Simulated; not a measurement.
# A ladder of settings on liquid K2CO3 at 1190 K (180 atoms)

One fixed geometry of liquid K2CO3 at 1190 K (180 atoms) is solved on a ladder of settings. A setting counts as converged where the r.m.s. difference of forces stays under 1 % of the r.m.s. force.

Calculated with an electronic-structure code; Kohn-Sham DFT, PBE, PAW (set soft_2), plane waves.

## Step 1: The structure

The cell holds 180 atoms: 30 C, 90 O and 60 K. Cell: a = 15.360 Å, b = 15.360 Å, c = 15.360 Å, α = 90.0°, β = 90.0°, γ = 90.0°. 60 K+, 30 CO3 2- placed at random, at 1.9 g/cm³; overlaps pushed apart, then 10 ps at 1590 K with harmonic planar carbonate ions with charges +1 on C and -1 on O; Joung-Cheatham ions (J. Phys. Chem. B 112, 9020 (2008)); charges of ions scaled by 0.8. Snapshot after 20 ps at 1190 K and fixed volume. The starting density is a measured one.

Limits known from the start: The starting topology of bonds comes from the classical model, and needn't be the one that DFT or experiment would give. The Brillouin zone is sampled at Γ only, in a cell whose shortest periodic width is 15 Å.

## Step 2: Plane-wave single point

This run is the reference for what follows, at a cutoff of 420 eV.

input.yaml

```yaml
crystal:
  lattice:
    - [15.35959, 0.0, 0.0]
    - [0.0, 15.35959, 0.0]
    - [0.0, 0.0, 15.35959]
  atoms:
    - { symbol: C, position: [0.0363, 0.11596, 0.22584] }
    - { symbol: O, position: [0.04513, 0.06152, 0.29022] }
    - { symbol: O, position: [0.08109, 0.18252, 0.22399] }
    - { symbol: O, position: [0.97462, 0.11086, 0.17786] }
    - { symbol: C, position: [0.13089, 0.91387, 0.75479] }
    - { symbol: O, position: [0.18061, 0.85655, 0.71747] }
    - { symbol: O, position: [0.10562, 0.90995, 0.82521] }
    - { symbol: O, position: [0.09799, 0.98051, 0.71263] }
    - { symbol: C, position: [0.82775, 0.37303, 0.95973] }
    - { symbol: O, position: [0.90411, 0.40868, 0.94061] }
    - { symbol: O, position: [0.7729, 0.37326, 0.9034] }
    - { symbol: O, position: [0.82682, 0.33655, 0.03614] }
    - { symbol: C, position: [0.16987, 0.73762, 0.32258] }
    - { symbol: O, position: [0.14751, 0.7874, 0.26115] }
    - { symbol: O, position: [0.16095, 0.65754, 0.30839] }
    - { symbol: O, position: [0.21921, 0.76389, 0.38167] }
    - { symbol: C, position: [0.69408, 0.21542, 0.64998] }
    - { symbol: O, position: [0.64742, 0.19725, 0.57513] }
    - { symbol: O, position: [0.75222, 0.27682, 0.64686] }
    - { symbol: O, position: [0.6687, 0.18183, 0.71411] }
    - { symbol: C, position: [0.24408, 0.00813, 0.02898] }
    - { symbol: O, position: [0.24936, 0.92685, 0.00817] }
    - { symbol: O, position: [0.28021, 0.06014, 0.96863] }
    - { symbol: O, position: [0.23874, 0.02428, 0.10622] }
    - { symbol: C, position: [0.58189, 0.12359, 0.021] }
    - { symbol: O, position: [0.58054, 0.05047, 0.05114] }
    - { symbol: O, position: [0.50774, 0.15617, 0.02566] }
    - { symbol: O, position: [0.63685, 0.14938, 0.9615] }
    - { symbol: C, position: [0.49976, 0.48516, 0.79069] }
    - { symbol: O, position: [0.56381, 0.50584, 0.74596] }
    - { symbol: O, position: [0.44492, 0.54573, 0.81985] }
    - { symbol: O, position: [0.49308, 0.40936, 0.82226] }
    [... 142 atom lines left out ...]
    - { symbol: K, position: [0.6005, 0.60672, 0.16822] }
    - { symbol: K, position: [0.8848, 0.35183, 0.71404] }
    - { symbol: K, position: [0.96642, 0.68348, 0.24949] }
    - { symbol: K, position: [0.6229, 0.01318, 0.69553] }
    - { symbol: K, position: [0.24036, 0.81389, 0.88732] }
    - { symbol: K, position: [0.63041, 0.05183, 0.21492] }
kpoints:
  mp_grid: { grid: [1, 1, 1] }
hamiltonian:
  xc: pbe
scf:
  occupations: { method: gaussian, width: 0.05 }
output:
  forces: true
  stress: true
  populations: true
  dos:
    method: { smearing: { sigma: 0.15 } }
    de: 0.1
    projected: { site_lists: { C: [C], K: [K], O: [O] } }
  eigenvalues: true
  write_density: true
  write_potential: true
  volumetric_format: npy
```

Started as:

```
$ dft run input.yaml --threads 16 --pin off --max-ram 31232MiB --backend cpu --events-out ev --progress --plain --runs-dir out
```

Numbers of over 12 decimals in the logs are rounded to 6 here.

The log of the run:

```text
Engine: dft, aarch64-unknown-linux-gnu
Pseudopotentials: kind: paw
Pseudopotential: C, paw, valence charge 4, recommended cutoff 420 eV (normal), C.paw
Pseudopotential: O, paw, valence charge 6, recommended cutoff 420 eV (normal), O.paw
Pseudopotential: K, paw, valence charge 9, recommended cutoff 420 eV (normal), K.paw
[... 5 lines on functional and potentials left out ...]
Crystal: 180 atoms, lattice volume = 3623.588 Å³
Basis set: ecut = 420 eV, 70751 PW (Γ), exchange–correlation on 216×216×216 points (8 copies of the dense FFT grid, shifted against one another)
Bands: 780, of which v1, the nominal top of the filled ones, is band 600 counted from 1 (599 counted from 0)
Symmetry: 1 space group operations
Space group: P1 (ITA 1), of the structure as read, at distance tolerance 1.5e-4 Å
k-points: 1
[... 7 lines on functional and potentials left out ...]
Initial density: superposition of atomic densities (neutral atoms: chi_scale 0, normalization atom), corrected by the library's trained network
Initial wavefunctions: pseudopotential atomic-orbital guess
Functional: x = pbe(κ = 0.804, μ = 0.219515), c = pbe(β = 0.066725)
SCF iter   1: F=—  HF=-150910.209100 eV  |F-HF|=—  |Δ(HF+E_count)|=         —  Δρ=2.89e-3  dr2=6.46e-1  ethr=1.77e-3  ⟨swp⟩=6.0  Hψ=3333  notcnv=0  defer=120
preconditioner: auto → Resta (q_TF=auto, 2.269 Å⁻¹)  ε∞=2.8  [insulator: Δε(μ)=1.634 eV  Ē_g=15.081 eV  σ=0.050 eV  W_gap=1.00  n_scr=738 (ndim 8)  ℏωp=20.2 eV  f_vac=0.251  D(μ)=0.00/eV (n_scr^D=0)  ε∞_Penn≈2.8]
SCF iter   2: F=—  HF=-150910.104970 eV  |F-HF|=—  |Δ(HF+E_count)|=   1.04e-1  Δρ=1.51e-3  dr2=1.59e-1  ethr=5.38e-5  ⟨swp⟩=2.0  Hψ=1364  notcnv=0  defer=171
SCF iter   3: F=—  HF=-150910.096652 eV  |F-HF|=—  |Δ(HF+E_count)|=   8.32e-3  Δρ=8.17e-4  dr2=5.51e-2  ethr=1.33e-5  ⟨swp⟩=2.0  Hψ=1152  notcnv=0  defer=171
SCF iter   4: F=—  HF=-150910.089120 eV  |F-HF|=—  |Δ(HF+E_count)|=   7.53e-3  Δρ=4.05e-4  dr2=8.30e-3  ethr=4.59e-6  ⟨swp⟩=3.0  Hψ=1171  notcnv=0  defer=171
SCF iter   5: F=—  HF=-150910.088637 eV  |F-HF|=—  |Δ(HF+E_count)|=   4.83e-4  Δρ=2.08e-4  dr2=1.51e-3  ethr=6.92e-7  ⟨swp⟩=3.0  Hψ=1481  notcnv=0  defer=171
SCF iter   6: F=—  HF=-150910.088780 eV  |F-HF|=—  |Δ(HF+E_count)|=   1.43e-4  Δρ=8.40e-5  dr2=2.40e-4  ethr=1.26e-7  ⟨swp⟩=3.0  Hψ=1211  notcnv=0  defer=171
SCF iter   7: F=—  HF=-150910.088861 eV  |F-HF|=—  |Δ(HF+E_count)|=   8.03e-5  Δρ=3.80e-5  dr2=4.98e-5  ethr=2.00e-8  ⟨swp⟩=3.0  Hψ=1251  notcnv=0  defer=171
SCF iter   8: F=—  HF=-150910.095789 eV  |F-HF|=—  |Δ(HF+E_count)|=   6.93e-3  Δρ=1.28e-5  dr2=6.11e-6  ethr=4.15e-9  ⟨swp⟩=3.0  Hψ=1335  notcnv=0  defer=171
SCF iter   9: F=—  HF=-150910.095794 eV  |F-HF|=—  |Δ(HF+E_count)|=   4.61e-6  Δρ=5.69e-6  dr2=1.22e-6  ethr=5.09e-10  ⟨swp⟩=3.0  Hψ=1141  notcnv=0  defer=171
SCF iter  10: F=—  HF=-150910.095794 eV  |F-HF|=—  |Δ(HF+E_count)|=   5.04e-7  Δρ=3.34e-6  dr2=3.87e-7  ethr=1.02e-10  ⟨swp⟩=3.0  Hψ=1306  notcnv=0  defer=171
SCF iter  11: F=-150910.095794 eV  HF=-150910.095794 eV  |F-HF|=2.01e-8  |Δ(HF+E_count)|=   3.63e-8  Δρ=8.16e-7  dr2=2.91e-8  ethr=8.33e-12  ⟨swp⟩=19.0  Hψ=7116  notcnv=0
SCF 1 converged in 11 iterations: F = -150910.095794 eV  dr2 = 2.91e-8
  greatest PAW one-centre occupation: 0.988 electrons in one spin orbital (limit 2), on the K atom at site 151 (counted from 0), in its partial waves of l = 0
WARN: The input density's exchange-correlation potential varies sharply where the density is thin. Do not read a vacuum level from v_tot or v_xc, or from such a field of the output density. On a cell that repeats whose density bears no net charge and no dipole along the vacuum's axis use v_es (v_loc + v_h of the components); [...]
SCF converged after 11 iterations
Free energy (F): -150910.095794 eV
Harris-Foulkes:  -150910.095794 eV  (|F-HF|=2.01e-8)
Internal energy: -150910.095794 eV  (E = F + TS)
E sigma→0 (E₀):  -150910.095794 eV
Fermi energy:    4.385353 eV
--- Per-component energies (eV) ---
  E_band       = -10390.644210
  E_kinetic    = 33939.092011
  E_local      = -98751.672724  (includes V_loc(G=0)·N_el)
  E_nonlocal   = 5940.585488
  E_hartree    = 36932.706558
  E_xc         = -16220.477610
  E_vxc        = -20183.991081  (∫ρ·V_xc dr)
  E_paw        = -64159.723626  (= ΣΔE_a)
  E_vpaw       = -5200.290394  (= ΣTr[D̂ρ^β])
  E_aug_tail   = 0.223921  (compensation charges beyond the density's cutoff)
  E_ewald      = -48590.829812
  E_smearing   = -0.000000  (= −TS)
  E_closure    = -0.000000  (closes the sum)
  Σ components = -150910.095794   (vs F -150910.095794, Δ=0.00e0)
--- Forces (eV/Å), atoms counted from 1 ---
  atom   1  C      0.34337963    -0.88319731     3.21297152
  atom   2  O      1.25657304    -1.54166034     1.14407727
  atom   3  O      3.86207507     3.82066020     0.11937959
  atom   4  O     -4.95143317    -1.06835494    -3.98573671
  atom   5  C      1.16844312     1.18482837    -8.76271610
  atom   6  O      0.96213135    -0.41114340    -0.27358153
  atom   7  O     -1.96244298    -2.59725484    11.03950795
  atom   8  O      0.89323434     1.66856254    -1.78869022
  atom   9  C      5.61017274     0.49666965     2.28758249
  atom  10  O      1.00865248     1.01528442    -0.21121214
  atom  11  O     -4.66840747    -0.48760531    -2.79737116
  atom  12  O     -1.80719412    -0.40961849     0.70348697
  atom  13  C      2.35505683    -1.10730439    -0.97112530
  atom  14  O     -1.87412393     3.02955695    -1.67934044
[...]
atom 179  K     -0.25440466     0.20076937    -0.20078745
  atom 180  K      0.57345044    -0.55364430    -0.23432853
  max |Σ_I F_I| component: 5.31e-5 eV/Å
--- Stress (GPa, compression-positive) ---
        4.557494       0.207201      -0.969182
        0.207200       3.696155      -0.114215
       -0.969183      -0.114215       5.774133
  P = ⅓ Tr σ = 4.6759 GPa (46.759 kbar)
--- Band table (eV) ---
  k-point 0: bands = ["-28.3999", "-28.2635", "-27.8638", "-27.8620", [... 764 levels ...], "9.9327", "9.9449", "9.9641", "9.9720", "9.9797", "9.9949", "10.0139", "10.0351", "10.0459", "10.0566", "10.0722", "10.0913"]
--- Löwdin populations: 180 sites ---
  site symbol       q [e]
     0      C      3.3185
     1      O      6.7380
     2      O      6.6742
[...]
179      K      8.1507
  spilling = 0.008632 (of n_electrons = 1200.000000)
```

Wall time 61 s (16 threads of Arm Neoverse V1, shared host); peak memory 6.4 GiB; 15 min of CPU time.

The column dr2 measures how far the density is from self-consistency, as an energy; F and HF (Harris–Foulkes) agree once it is small.

The program notes that the exchange-correlation potential is rough where the density is thin.

The run gave:

- free energy: -150910.0958 eV
- free energy per atom: -838.3894 eV/atom
- SCF cycles: 11
- pressure: 4.676 GPa
- r.m.s. force component: 2.507 eV/Å
- longest force: 13.17 eV/Å
- Fermi energy: 4.385 eV
- gap (highest filled to lowest empty level): 1.225 eV
- spilling of the projection: 0.008632

The r.m.s. force component of 2.5 eV/Å and the pressure of 4.7 GPa set the scale for the differences below.

## Step 3: Cutoff 250 eV

The basis is cut, and this run measures the price in accuracy. It goes from 420 to 250 eV.

input.yaml, the sections that differ from step 2:

```yaml
output:
  forces: true
  stress: true
  populations: true
  dos:
    method: { smearing: { sigma: 0.08 } }
    de: 0.1
    projected: { site_lists: { C: [C], K: [K], O: [O] } }
  eigenvalues: true
basis:
  ecutwfc: "250 eV"
# crystal, kpoints, hamiltonian, scf: as in step 2
```

The log of the run:

```text
Warning: basis.ecutwfc = 250 eV is below the records' recommended 420 eV, and the density's cutoff is lower with it unless basis.ecutrho_ratio is high enough to keep the records' density cutoff: compare with a run at a higher cutoff
[...]
Crystal: 180 atoms, lattice volume = 3623.588 Å³
Basis set: ecut = 250 eV, 32531 PW (Γ), exchange–correlation on 160×160×160 points (8 copies of the dense FFT grid, shifted against one another)
Bands: 780, of which v1, the nominal top of the filled ones, is band 600 counted from 1 (599 counted from 0)
Symmetry: 1 space group operations
[...]
k-points: 1
[...]
SCF iter   1: F=—  HF=-150716.943529 eV  |F-HF|=—  |Δ(HF+E_count)|=         —  Δρ=3.81e-2  dr2=1.59e1  ethr=1.77e-3  ⟨swp⟩=6.0  Hψ=3331  notcnv=0  defer=113
[...]
SCF iter  12: F=-150713.220040 eV  HF=-150713.220040 eV  |F-HF|=2.40e-8  |Δ(HF+E_count)|=   8.09e-9  Δρ=1.32e-6  dr2=6.18e-8  ethr=8.33e-12  ⟨swp⟩=13.0  Hψ=4969  notcnv=0
SCF 1 converged in 12 iterations: F = -150713.220040 eV  dr2 = 6.18e-8
[...]
SCF converged after 12 iterations
Free energy (F): -150713.220040 eV
[...]
Internal energy: -150713.220040 eV  (E = F + TS)
E sigma→0 (E₀):  -150713.220040 eV
Fermi energy:    4.372038 eV
[...]
--- Forces (eV/Å), atoms counted from 1 ---
  atom   1  C      0.04257526    -0.53899144     2.53127265
  atom   2  O      1.29298649    -1.70790928     1.38337093
  atom   3  O      3.65271252     3.56343942     0.13728253
  atom   4  O     -4.44833643    -1.03964809    -3.51583793
  atom   5  C      0.80276431     0.99812751    -7.32088732
  atom   6  O      1.17670167    -0.73807412    -0.34074221
  atom   7  O     -1.53852299    -2.53903867     9.87703116
  atom   8  O      0.75591152     2.08179587    -1.93916180
  atom   9  C      4.72507980     0.44487110     1.73170131
  atom  10  O      1.39047066     1.19634247    -0.30626024
  atom  11  O     -4.27067159    -0.44255373    -2.51659983
  atom  12  O     -1.73716323    -0.58468996     1.04738600
  atom  13  C      2.31909327    -1.08177698    -0.81529555
  atom  14  O     -1.80018740     2.96114832    -1.66498486
[...]
atom 179  K     -0.27631451     0.19443620    -0.25171398
  atom 180  K      0.58869059    -0.51172162    -0.22661080
  max |Σ_I F_I| component: 2.28e-4 eV/Å
--- Stress (GPa, compression-positive) ---
        4.674255       0.246224      -0.805647
        0.246223       3.718714      -0.114474
       -0.805647      -0.114474       5.507188
  P = ⅓ Tr σ = 4.6334 GPa (46.334 kbar)
--- Band table (eV) ---
[...]
--- Löwdin populations: 180 sites ---
  site symbol       q [e]
     0      C      3.2823
     1      O      6.7618
     2      O      6.6982
[...]
179      K      8.1467
  spilling = 0.008021 (of n_electrons = 1200.000000)
```

Elapsed: 33 s, on 16 threads; peak memory 3.4 GiB; 7.9 min of CPU time.

The program notes that the cutoff lies under the one recommended for these potentials.

Forces differ from the reference by 300 meV/Å r.m.s., 12 % of their size, far over a tolerance of 1 %; the energy by +1094 meV/atom, the pressure by -0.043 GPa and the gap by -0.033 eV. The setting is coarser than the default on purpose.

## Step 4: Functional r2SCAN (500 eV)

The meta-GGA r2SCAN uses the kinetic energy density as well as the density and its gradient. Besides, the cutoff goes from 420 to 500 eV.

This step: Kohn-Sham DFT, r2SCAN, PAW (set soft_2), plane waves.

input.yaml, as its differences from that of step 3:

```diff
@@ -10,3 +10,3 @@
 hamiltonian:
-  xc: pbe
+  xc: r2scan
 scf:
@@ -22,3 +22 @@
   eigenvalues: true
-basis:
-  ecutwfc: "250 eV"
```

The log of the run:

```text
[...]
Crystal: 180 atoms, lattice volume = 3623.588 Å³
Basis set: ecut = 500 eV, 91965 PW (Γ), exchange–correlation on 480×480×480 points (64 copies of the dense FFT grid, shifted against one another)
Bands: 780, of which v1, the nominal top of the filled ones, is band 600 counted from 1 (599 counted from 0)
Symmetry: 1 space group operations
[...]
k-points: 1
[...]
SCF iter   1: F=—  HF=-151322.836588 eV  |F-HF|=—  |Δ(HF+E_count)|=         —  Δρ=7.96e-3  dr2=2.48e0  dr2_τ=1.81e1  ethr=1.77e-3  ⟨swp⟩=6.0  Hψ=3340  notcnv=0  defer=118
[...]
SCF iter  10: F=—  HF=-151325.468517 eV  |F-HF|=—  |Δ(HF+E_count)|=   2.25e-6  Δρ=3.49e-6  dr2=5.06e-7  dr2_τ=5.81e-8  ethr=2.03e-10  ⟨swp⟩=3.0  Hψ=1282  notcnv=0  defer=174
SCF iter  11: F=-151325.468517 eV  HF=-151325.468517 eV  |F-HF|=8.22e-8  |Δ(HF+E_count)|=   5.00e-7  Δρ=1.20e-6  dr2=6.57e-8  dr2_τ=5.78e-9  ethr=8.33e-12  ⟨swp⟩=14.0  Hψ=5380  notcnv=0
SCF 1 converged in 11 iterations: F = -151325.468517 eV  dr2 = 6.57e-8
[...]
SCF converged after 11 iterations
Free energy (F): -151325.468517 eV
[...]
Internal energy: -151325.468517 eV  (E = F + TS)
E sigma→0 (E₀):  -151325.468517 eV
Fermi energy:    4.281684 eV
[...]
Σ components = -151325.468517   (vs F -151325.468517, Δ=0.00e0)
--- Forces (eV/Å), atoms counted from 1 ---
  atom   1  C      0.19367763    -0.73419697     3.24275717
  atom   2  O      1.23980068    -1.23007431     0.73896879
  atom   3  O      3.60652058     3.34923865     0.15320432
  atom   4  O     -4.52811784    -1.06619068    -3.64306977
[...]
atom 180  K      0.54856961    -0.55541995    -0.26768329
  max |Σ_I F_I| component: 1.47e-4 eV/Å
--- Stress (GPa, compression-positive) ---
        2.656019       0.240600      -0.921064
        0.240600       1.901064      -0.073937
       -0.921065      -0.073938       3.811313
  P = ⅓ Tr σ = 2.7895 GPa (27.895 kbar)
--- Band table (eV) ---
[...]
--- Löwdin populations: 180 sites ---
  site symbol       q [e]
     0      C      3.2717
     1      O      6.7629
     2      O      6.6996
[...]
179      K      8.1399
  spilling = 0.008393 (of n_electrons = 1200.000000)
```

The job ended after 1.7 min (16 threads; peak memory 13 GiB).

Forces differ from the reference by 233 meV/Å r.m.s., 9.3 % of their size; the pressure by -1.9 GPa and the gap by +0.49 eV. It took 1.7 min and 11 cycles; the reference's time can't be set against it, since the two runs asked for unlike analyses.

(Part 1 of 4 ends here.)

[Logs are printed without paths, hosts, clocks, repeated set-up lines and the standing remarks that a program may print on its own settings, such as how far it seeks lower states.]

[Hosts, paths, dates, database ids (printed as entryN), source tags and the programs' standing remarks are cut or masked in the printed files.]
